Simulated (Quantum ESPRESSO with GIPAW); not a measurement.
**Solid-state NMR of Al(OH)3 by GIPAW**

Wanted: NMR shieldings for each site of Al(OH)3.

Program: Quantum ESPRESSO with GIPAW 8.0dev (patched build). Level of theory: DFT, PBEsol, plane-wave PAW (pslibrary 1.0.0 recipes), scalar-relativistic, GIPAW; a patched development version of the program. Results are calculated unless marked as measured.

## 1. The structure

The cell holds 14 atoms: 2 Al, 6 O and 6 H. Its edges and angles: a = 5.040 Å, b = 5.094 Å, c = 5.360 Å, α = 106.0°, β = 98.9°, γ = 119.0°.

Structure file:

```cif
data_structure
_symmetry_space_group_name_H-M 'P 1'
_symmetry_Int_Tables_number 1
_cell_length_a 5.0396
_cell_length_b 5.0941
_cell_length_c 5.3596
_cell_angle_alpha 105.960
_cell_angle_beta 98.894
_cell_angle_gamma 119.003
_cell_volume 108.70
loop_
_atom_site_label
_atom_site_type_symbol
_atom_site_fract_x
_atom_site_fract_y
_atom_site_fract_z
_atom_site_occupancy
Al1 Al 0.82811 0.66577 0.99771 1
Al2 Al 0.17189 0.33423 0.00229 1
O3 O 0.58555 0.73184 0.21553 1
O4 O 0.77505 0.90400 0.79020 1
O5 O 0.41445 0.26816 0.78447 1
O6 O 0.96061 0.47754 0.21549 1
O7 O 0.03939 0.52246 0.78451 1
O8 O 0.22495 0.09600 0.20980 1
H9 H 0.33580 0.21688 0.58427 1
H10 H 0.66420 0.78312 0.41573 1
H11 H 0.90990 0.36846 0.59211 1
H12 H 0.41255 0.08396 0.20047 1
H13 H 0.09010 0.63154 0.40789 1
H14 H 0.58745 0.91604 0.79953 1
```

The cell is a computed entry of the Materials Project; it need not be the form that is stable at ambient conditions.

This structure had its atoms relaxed beforehand (DFT, PBEsol, plane-wave PAW (pslibrary 1.0.0 recipes), Quantum ESPRESSO with GIPAW), starting from the database entry, since shieldings follow bond lengths closely.

## 2. Ground state

First the ground state. The response equations take the occupied wavefunctions as exact, so conv_thr is set much tighter than for an energy. No empty states are asked for: the response is solved without them. The mesh has a spacing of 0.38 Å⁻¹ at most. The PAW files were made with ld1.x from the pslibrary 1.0.0 recipes, with GIPAW reconstruction switched on.

Contents of scf.in:

```
&control
  calculation = 'scf'
  prefix = 'x'
  outdir = './tmp/'
  pseudo_dir = './'
/
&system
  ibrav = 0
  nat = 14
  ntyp = 3
  ecutwfc = 55
  ecutrho = 330
  nbnd = 24
/
&electrons
  conv_thr = 1.0d-10
  mixing_beta = 0.7
  electron_maxstep = 100
/
ATOMIC_SPECIES
  Al 26.982 Al.pbesol-n-kjpaw_psl.1.0.0-gipaw.UPF
  O 15.999 O.pbesol-n-kjpaw_psl.1.0.0-gipaw.UPF
  H 1.008 H.pbesol-kjpaw_psl.1.0.0-gipaw.UPF
CELL_PARAMETERS angstrom
  5.03957900 0.00000000 0.00000000
  -2.46990000 4.45521600 0.00000000
  -0.82866600 -2.14436600 4.84148400
ATOMIC_POSITIONS crystal
  Al 0.82810795 0.66577070 0.99770954
  Al 0.17189205 0.33422930 0.00229046
  O 0.58554832 0.73184431 0.21552741
  O 0.77504981 0.90400493 0.79019800
  O 0.41445168 0.26815569 0.78447259
  O 0.96060727 0.47754082 0.21549324
  O 0.03939273 0.52245918 0.78450676
  O 0.22495019 0.09599507 0.20980200
  H 0.33579653 0.21687808 0.58426773
  H 0.66420347 0.78312192 0.41573227
  H 0.90990385 0.36845576 0.59211097
  H 0.41254774 0.08395548 0.20047484
  H 0.09009615 0.63154424 0.40788903
  H 0.58745226 0.91604452 0.79952516
K_POINTS automatic
  4 5 4 1 1 1
```

Started as:

```console
$ mpirun -np 4 pw.x -nk 4 -in scf.in > scf.out
```

Log:

```text
using ibrav=0 with symmetry is DISCOURAGED, use correct ibrav instead

     bravais-lattice index     =            0
     lattice parameter (alat)  =       9.5234  a.u.
     unit-cell volume          =     733.5642 (a.u.)^3
     number of atoms/cell      =           14
     number of atomic types    =            3
     number of electrons       =        48.00
     number of Kohn-Sham states=           24
     kinetic-energy cutoff     =      55.0000  Ry
     charge density cutoff     =     330.0000  Ry
     scf convergence threshold =      1.0E-10
     mixing beta               =       0.7000
     number of iterations used =            8  plain     mixing
     Exchange-correlation= SLA-PW-PSX-PSC
                           (   1   4  10   8   0   0   0)
[...]
Al                3.00    26.98200     Al( 1.00)
     O                 6.00    15.99900     O ( 1.00)
     H                 1.00     1.00800     H ( 1.00)

      2 Sym. Ops., with inversion, found
[...]
number of k points=    40
[...]
Dense  grid:    74299 G-vectors     FFT dimensions: (  60,  60,  60)

     Smooth grid:    40409 G-vectors     FFT dimensions: (  45,  45,  48)

     Check: negative core charge=   -0.000003

     Initial potential from superposition of free atoms

     starting charge      47.9956, renormalised to      48.0000
     Starting wfcs are   38 randomized atomic wfcs

     Self-consistent Calculation

     iteration #  1     ecut=    55.00 Ry     beta= 0.70
     Davidson diagonalization with overlap
     ethr =  1.00E-02,  avg # of iterations =  2.0

     total energy              =    -330.43674360 Ry
     estimated scf accuracy    <       2.37145286 Ry

     iteration #  2     ecut=    55.00 Ry     beta= 0.70
     Davidson diagonalization with overlap
     ethr =  4.94E-03,  avg # of iterations =  5.6

     total energy              =    -331.70049539 Ry
     estimated scf accuracy    <       0.39361990 Ry

     iteration #  3     ecut=    55.00 Ry     beta= 0.70
     Davidson diagonalization with overlap
     ethr =  8.20E-04,  avg # of iterations =  5.4

     total energy              =    -331.79091488 Ry
     estimated scf accuracy    <       0.33696836 Ry

[...]
total energy              =    -331.87173906 Ry
[...]
iteration # 29     ecut=    55.00 Ry     beta= 0.70
     Davidson diagonalization with overlap
     ethr =  3.37E-12,  avg # of iterations =  3.1

     total energy              =    -331.87173906 Ry
     estimated scf accuracy    <          3.6E-10 Ry

     iteration # 30     ecut=    55.00 Ry     beta= 0.70
     Davidson diagonalization with overlap
     ethr =  7.48E-13,  avg # of iterations =  5.8

     End of self-consistent calculation
     [one-electron energies left out]

!    total energy              =    -331.87173906 Ry
     total all-electron energy =     -1877.401395 Ry
     estimated scf accuracy    <          7.7E-11 Ry

     The total energy is the sum of the following terms:
     one-electron contribution =     -85.54613690 Ry
     hartree contribution      =      69.32450453 Ry
     xc contribution           =     -54.17158537 Ry
     ewald contribution        =    -139.07135615 Ry
     one-center paw contrib.   =    -122.40716517 Ry

     convergence has been achieved in  30 iterations
[...]
JOB DONE.
```

The job ended after 2.4 min (4 MPI ranks of Arm Neoverse V1, shared host; peak memory 0.75 GiB; 9.7 min of CPU time).

It converged in 30 cycles to an estimated accuracy of 8e-11 Ry, on 40 irreducible k-points.

## 3. Magnetic response

A uniform field breaks periodicity, so gipaw.x applies it as a wave of small q and takes the limit. It solves for the first-order states, builds the induced current and gets the field at each nucleus by Biot–Savart; the PAW spheres add what the smooth waves miss near the nuclei. pawproj makes the reconstruction use the PAW data sets' own projectors.

Contents of nmr.in:

```
&inputgipaw
  job = 'nmr'
  prefix = 'x'
  tmp_dir = './tmp/'
  restart_mode = 'from_scratch'
  verbosity = 'low'
  q_gipaw = 0.01
  spline_ps = .true.
  conv_threshold = 1.0d-11
  use_nmr_macroscopic_shape = .false.
  pawproj(1) = .true.
  pawproj(2) = .true.
  pawproj(3) = .true.
/
```

Started as:

```console
$ mpirun -np 4 gipaw.x -in nmr.in > nmr.out
```

Log:

```text
[banner, memory and clock lines left out]
[a note of our patched build left out]

     Parallelizing q-star over 1 images

     IMPORTANT: XC functional enforced from input :
     Exchange-correlation= PBESOL
                           (   1   4  10   8   0   0   0)
     Any further DFT definition will be discarded
     Please, verify this is what you really want

     Check: negative core charge=   -0.000003
[...]
projs nearly linearly dependent: l=0  n1,n2= 1, 2  s=  0.99970544
[...]
alpha_pv=     37.8318 eV

     spline_ps is .false., expect some extrapolation errors

     q-space interpolation up to    66.00 Rydberg

     GIPAW job: nmr
     NMR macroscopic correction: no
[...]
Computing the magnetic susceptibility     isolve=0    ethr=  0.1000E-10
     Starting from scratch
     k-point #    1 of    40      pool #  1    cpu time:       1.1
[...]
End of magnetic susceptibility calculation

     f-sum rule (1st term):
           -44.9592          0.0004         -0.0113
             0.0004        -44.9001         -0.0063
            -0.0122         -0.0063        -45.0004

     f-sum rule (2nd term):
            -0.9786         -0.0005          0.0111
            -0.0005         -1.0395          0.0057
             0.0120          0.0057         -0.9375

     f-sum rule (should be   -45.9373):
           -45.9378         -0.0001         -0.0002
            -0.0001        -45.9396         -0.0006
            -0.0002         -0.0006        -45.9379

[... susceptibilities left out ...]
     Contributions to the NMR chemical shifts: -------------------------------

     Macroscopic shape contribution in ppm:                    0.00
             0.0000          0.0000          0.0000
             0.0000          0.0000          0.0000
             0.0000          0.0000          0.0000

     Core contribution in ppm:

     Atom  1  Al  pos: (  0.337758  0.164041  0.958492)  core sigma:         765.91
     Atom  2  Al  pos: (  0.007709  0.294499  0.002200)  core sigma:         765.91
     Atom  3  O   pos: (  0.191432  0.555276  0.207055)  core sigma:         270.50
     Atom  4  O   pos: (  0.202063  0.462948  0.759137)  core sigma:         270.50
     Atom  5  O   pos: (  0.154036 -0.096735  0.753637)  core sigma:         270.50
     Atom  6  O   pos: (  0.691130  0.330474  0.207023)  core sigma:         270.50
     Atom  7  O   pos: ( -0.345662  0.128066  0.753669)  core sigma:         270.50
     Atom  8  O   pos: (  0.143405 -0.004408  0.201555)  core sigma:         270.50
     Atom  9  H   pos: (  0.133432 -0.056879  0.561301)  core sigma:           0.00
     Atom 10  H   pos: (  0.212036  0.515419  0.399391)  core sigma:           0.00
     Atom 11  H   pos: (  0.631962  0.073785  0.568836)  core sigma:           0.00
     Atom 12  H   pos: (  0.338437 -0.011083  0.192595)  core sigma:           0.00
     Atom 13  H   pos: ( -0.286494  0.384755  0.391856)  core sigma:           0.00
     Atom 14  H   pos: (  0.007031  0.469623  0.768098)  core sigma:           0.00

     Bare contribution in ppm:

     Atom  1  Al  pos: (  0.337758  0.164041  0.958492)  bare sigma:         -19.49
[...]
Atom  2  Al  pos: (  0.007709  0.294499  0.002200)  bare sigma:         -19.49
[...]
Atom  3  O   pos: (  0.191432  0.555276  0.207055)  bare sigma:          57.25
[...]
Atom  4  O   pos: (  0.202063  0.462948  0.759137)  bare sigma:          55.68
[...]
Atom  5  O   pos: (  0.154036 -0.096735  0.753637)  bare sigma:          57.25
[...]
Atom  6  O   pos: (  0.691130  0.330474  0.207023)  bare sigma:          56.36
[...]
Atom  7  O   pos: ( -0.345662  0.128066  0.753669)  bare sigma:          56.36
[...]
Atom  8  O   pos: (  0.143405 -0.004408  0.201555)  bare sigma:          55.68
[...]
Atom  9  H   pos: (  0.133432 -0.056879  0.561301)  bare sigma:          14.47
[...]
Atom 10  H   pos: (  0.212036  0.515419  0.399391)  bare sigma:          14.47
[...]
Atom 11  H   pos: (  0.631962  0.073785  0.568836)  bare sigma:          18.54
[...]
Atom 12  H   pos: (  0.338437 -0.011083  0.192595)  bare sigma:          16.94
[...]
Atom 13  H   pos: ( -0.286494  0.384755  0.391856)  bare sigma:          18.54
[...]
Atom 14  H   pos: (  0.007031  0.469623  0.768098)  bare sigma:          16.94
[...]
Diamagnetic contribution in ppm:

     Atom  1  Al  pos: (  0.337758  0.164041  0.958492)  dia sigma:           2.13
[...]
Atom  2  Al  pos: (  0.007709  0.294499  0.002200)  dia sigma:           2.13
[...]
Atom  3  O   pos: (  0.191432  0.555276  0.207055)  dia sigma:          18.16
[...]
Atom  4  O   pos: (  0.202063  0.462948  0.759137)  dia sigma:          18.03
[...]
Atom  5  O   pos: (  0.154036 -0.096735  0.753637)  dia sigma:          18.16
[...]
Atom  6  O   pos: (  0.691130  0.330474  0.207023)  dia sigma:          18.09
[...]
Paramagnetic US occ-occ contribution in ppm:

     Atom  1  Al  pos: (  0.337758  0.164041  0.958492)  para_oo sigma:          -0.79
[...]
Atom  2  Al  pos: (  0.007709  0.294499  0.002200)  para_oo sigma:          -0.79
[...]
Atom  3  O   pos: (  0.191432  0.555276  0.207055)  para_oo sigma:          -0.59
[...]
Atom  4  O   pos: (  0.202063  0.462948  0.759137)  para_oo sigma:          -0.53
[...]
Atom  5  O   pos: (  0.154036 -0.096735  0.753637)  para_oo sigma:          -0.59
[...]
Atom  6  O   pos: (  0.691130  0.330474  0.207023)  para_oo sigma:          -0.57
[...]
Atom  7  O   pos: ( -0.345662  0.128066  0.753669)  para_oo sigma:          -0.57
[...]
Atom  8  O   pos: (  0.143405 -0.004408  0.201555)  para_oo sigma:          -0.53
[...]
Atom  9  H   pos: (  0.133432 -0.056879  0.561301)  para_oo sigma:           0.00
[...]
Atom 10  H   pos: (  0.212036  0.515419  0.399391)  para_oo sigma:           0.00
[...]
Atom 11  H   pos: (  0.631962  0.073785  0.568836)  para_oo sigma:           0.00
[...]
Atom 12  H   pos: (  0.338437 -0.011083  0.192595)  para_oo sigma:           0.00
[...]
Atom 13  H   pos: ( -0.286494  0.384755  0.391856)  para_oo sigma:           0.00
[...]
Atom 14  H   pos: (  0.007031  0.469623  0.768098)  para_oo sigma:           0.00
[...]
Paramagnetic US L_R Q_R contribution in ppm:

     Atom  1  Al  pos: (  0.337758  0.164041  0.958492)  para_lq sigma:           0.25
[...]
Atom  2  Al  pos: (  0.007709  0.294499  0.002200)  para_lq sigma:           0.25
[...]
Atom  3  O   pos: (  0.191432  0.555276  0.207055)  para_lq sigma:        -204.45
[...]
Atom  4  O   pos: (  0.202063  0.462948  0.759137)  para_lq sigma:        -204.94
[...]
Atom  5  O   pos: (  0.154036 -0.096735  0.753637)  para_lq sigma:        -204.45
[...]
Atom  6  O   pos: (  0.691130  0.330474  0.207023)  para_lq sigma:        -205.81
[...]
Atom  7  O   pos: ( -0.345662  0.128066  0.753669)  para_lq sigma:        -205.81
[...]
Atom  8  O   pos: (  0.143405 -0.004408  0.201555)  para_lq sigma:        -204.94
[...]
Atom  9  H   pos: (  0.133432 -0.056879  0.561301)  para_lq sigma:           0.00
[...]
Atom 10  H   pos: (  0.212036  0.515419  0.399391)  para_lq sigma:           0.00
[...]
Atom 11  H   pos: (  0.631962  0.073785  0.568836)  para_lq sigma:           0.00
[...]
Atom 12  H   pos: (  0.338437 -0.011083  0.192595)  para_lq sigma:           0.00
[...]
Atom 13  H   pos: ( -0.286494  0.384755  0.391856)  para_lq sigma:           0.00
[...]
Atom 14  H   pos: (  0.007031  0.469623  0.768098)  para_lq sigma:           0.00
[...]
Total NMR chemical shifts in ppm: ---------------------------------------
     (adopting the Simpson convention for anisotropy and asymmetry)-----------

     Atom  1  Al  pos: (  0.337758  0.164041  0.958492)  Total sigma:         531.88
           534.8889          0.9812         -2.3541
             0.6904        537.3521          0.4004
            -4.0249          0.4573        523.3952

     Al      1    anisotropy:    -14.00    eta:    0.2331
[...]
Atom  2  Al  pos: (  0.007709  0.294499  0.002200)  Total sigma:         531.88
[... its tensor is left out ...]
     Atom  3  O   pos: (  0.191432  0.555276  0.207055)  Total sigma:         205.58
           208.1168          7.0773         -9.4428
             5.0131        191.9880          6.7988
            -8.0272          6.8521        216.6492

     O       3    anisotropy:    -27.97    eta:    0.7988
[...]
Atom  4  O   pos: (  0.202063  0.462948  0.759137)  Total sigma:         201.12
           191.6966          0.0964         12.0419
            -0.5200        211.0250         -3.6252
            17.5896         -3.4454        200.6254

     O       4    anisotropy:    -30.83    eta:    0.2888
[...]
Atom  5  O   pos: (  0.154036 -0.096735  0.753637)  Total sigma:         205.58
[... its tensor is left out ...]
     Atom  6  O   pos: (  0.691130  0.330474  0.207023)  Total sigma:         202.75
           198.8382         -4.0219         -9.6149
            -0.9844        194.6644        -11.6230
            -4.3037        -10.8859        214.7351

     O       6    anisotropy:     27.54    eta:    0.6958
[...]
Atom  7  O   pos: ( -0.345662  0.128066  0.753669)  Total sigma:         202.75
[... its tensor is left out ...]
     Atom  8  O   pos: (  0.143405 -0.004408  0.201555)  Total sigma:         201.12
[... its tensor is left out ...]
     Atom  9  H   pos: (  0.133432 -0.056879  0.561301)  Total sigma:          15.41
             6.8820          0.1027          1.3376
             0.0852          6.9663         -3.4853
             0.8077         -3.3883         32.3888

     H       9    anisotropy:     26.21    eta:    0.0328
[...]
Atom 10  H   pos: (  0.212036  0.515419  0.399391)  Total sigma:          15.41
[... its tensor is left out ...]
     Atom 11  H   pos: (  0.631962  0.073785  0.568836)  Total sigma:          19.55
            13.6504          0.0657          0.6257
             0.2764         15.2856          1.8146
             0.5332          1.4749         29.7108

     H      11    anisotropy:     15.55    eta:    0.1434
[...]
Atom 12  H   pos: (  0.338437 -0.011083  0.192595)  Total sigma:          17.93
            27.9229         -0.7604          0.1119
            -0.7831         14.1910          0.0812
             0.1845          0.0973         11.6718

     H      12    anisotropy:     15.06    eta:    0.2475
[...]
Atom 13  H   pos: ( -0.286494  0.384755  0.391856)  Total sigma:          19.55
[... its tensor is left out ...]
     Atom 14  H   pos: (  0.007031  0.469623  0.768098)  Total sigma:          17.93
[... its tensor is left out ...]
```

Wall time 15 min (4 MPI ranks); peak memory 0.44 GiB; 58 min of CPU time.

The f-sum rule is met to 0.0023 of 45.9 (0.005 %). Converged shieldings require that this miss be small, but a small miss does not prove them.

From the symmetric part of each tensor, with principal values σ11 ≤ σ22 ≤ σ33: σ_iso is their mean, the span is σ33 − σ11 and the skew 3(σ_iso − σ22)/span. (gipaw.x prints an anisotropy in another convention.)

```csv
site,atom no.,atoms in cell,σ_iso (ppm),span (ppm),skew
Al,1,2,531.9,15.1,-0.71
O(1),3,2,205.6,35.4,-0.16
O(2),4,2,201.1,33.8,-0.65
O(3),6,2,202.7,33.9,0.25
H(1),9,2,15.41,26.50,0.96
H(2),11,2,19.55,16.30,0.82
H(3),12,2,17.93,16.30,0.70
```

The macroscopic shape term is switched off. For a spherical sample the valence susceptibility of this run would add about 8 ppm to every site, a rough estimate, since the susceptibility converges slowly and lacks part of the PAW terms. Differences within the crystal don't depend on it, but shieldings of different compounds can't be compared to better than a few ppm without it.

In this run the largest span is that of O(1) (site symmetry 1), with principal values 186.9, 207.5 and 222.4 ppm.

27Al and 17O also have a quadrupolar coupling here. It is not given: on PAW files the efg job of this gipaw.x leaves out the augmentation charge of neighbouring atoms and can miss by tens of per cent.

## 4. NMR parameters by site

A shielding is counted from the bare nucleus and a shift from a reference compound, with the opposite sign. A fitted line does better than one reference, as its slope takes up part of the functional's error. For ¹H and ⁷Li, with little paramagnetic shielding, slope and scatter come mostly from geometry, vibration and the shape term.

Shifts follow from reference lines fitted to measured solids with this functional and these files. 1H: δ = (29.71 − σ) / 1.204, zero at TMS, fitted to 11 measured values, from Ca(BH4)2, Ca(OH)2, CsH2PO4, LiBH4, LiH, MgH2, NaH, NaOH and NH4H2PO4, with a scatter of 0.61 ppm r.m.s., with σ taken with the shape term of a sphere (8.4 ppm here). Kinds of site that fitted badly were split off after the misses were seen, so the scatter is that of the points kept.

Covalently bonded atoms count as neighbours within 1.18 times the sum of their radii. Otherwise a cation's neighbours lie within 1.2 times its shortest bond (1.3 for large cations, each anion's radius taken off where they differ), and an anion's are the cations that count it.

```csv
site,atom no.,atoms in cell,surroundings,bonds (Å),δ_iso (ppm)
Al,1,2,AlO6,1.90 to 1.94,-
O(1),3,2,hydroxyl; 3 neighbours,1.00 to 1.91,-
O(2),4,2,hydroxyl; 3 neighbours,0.98 to 1.94,-
O(3),6,2,hydroxyl; 3 neighbours,0.98 to 1.93,-
H(1),9,2,"bound to O, H bond to O at 1.83 Å",0.995,4.88
H(2),11,2,"bound to O, H bond to O at 2.26 Å",0.977,1.45
H(3),12,2,"bound to O, H bond to O at 2.36 Å",0.984,2.79
```

The 3 O sites spread over 4.5 ppm in shielding, from O(2) (least shielded) to O(1). The 3 H sites spread over 4.14 ppm in shielding, from H(1) (least shielded) to H(2).

Simulated spectrum: 1H MAS at 40 kHz, 7.05 T (300.2 MHz), lines broadened by 0.5 ppm; rigid lattice, with dipolar and J couplings left out. Its lines over 1.5 % of the strongest:

```csv
δ (ppm),area
4.88,1.00
2.79,1.00
1.45,1.00
```

At this broadening the 3 isotropic lines are resolved; in a real sample the residual dipolar coupling among these abundant spins may hide that.

## 5. Summary of results

```
1H shift                          : 4.88, 2.79, 1.45 ppm
27Al shielding without shape term : 531.9 ppm
17O shielding without shape term  : 201.1, 202.7, 205.6 ppm
```

1H has 3 sites, in the ratio 1:1:1: H(1) (bound to O, H bond to O at 1.83 Å) at a shift of 4.88, H(3) (bound to O, H bond to O at 2.36 Å) at a shift of 2.79 and H(2) (bound to O, H bond to O at 2.26 Å) at a shift of 1.45 ppm. No sound run at another cutoff or mesh is at hand, so convergence rests on the f-sum rule and on experience with these files. Hydrogen's values are less sure: spans of ¹H carry errors of some ppm on PAW files, the bulk susceptibility matters on its narrow scale, and it is treated as a fixed classical nucleus at 0 K. This build of gipaw.x prints that it is not audited and that its numbers are no references by themselves. It also reports spline_ps as false although the input sets it; why was not traced.

[Banner, clock, file and message-heading lines were taken out of the pw.x and gipaw.x logs.]

[Logs are printed without paths, hosts, clocks, repeated set-up lines and the standing remarks that a program may print on its own settings, such as how far it seeks lower states.]

[Hosts, paths, dates, database ids (printed as entryN), source tags and the programs' standing remarks are cut or masked in the printed files.]

[Where no reference line passes its bar on scatter, no shift is given, so a measured shift of this compound may stand uncompared.]
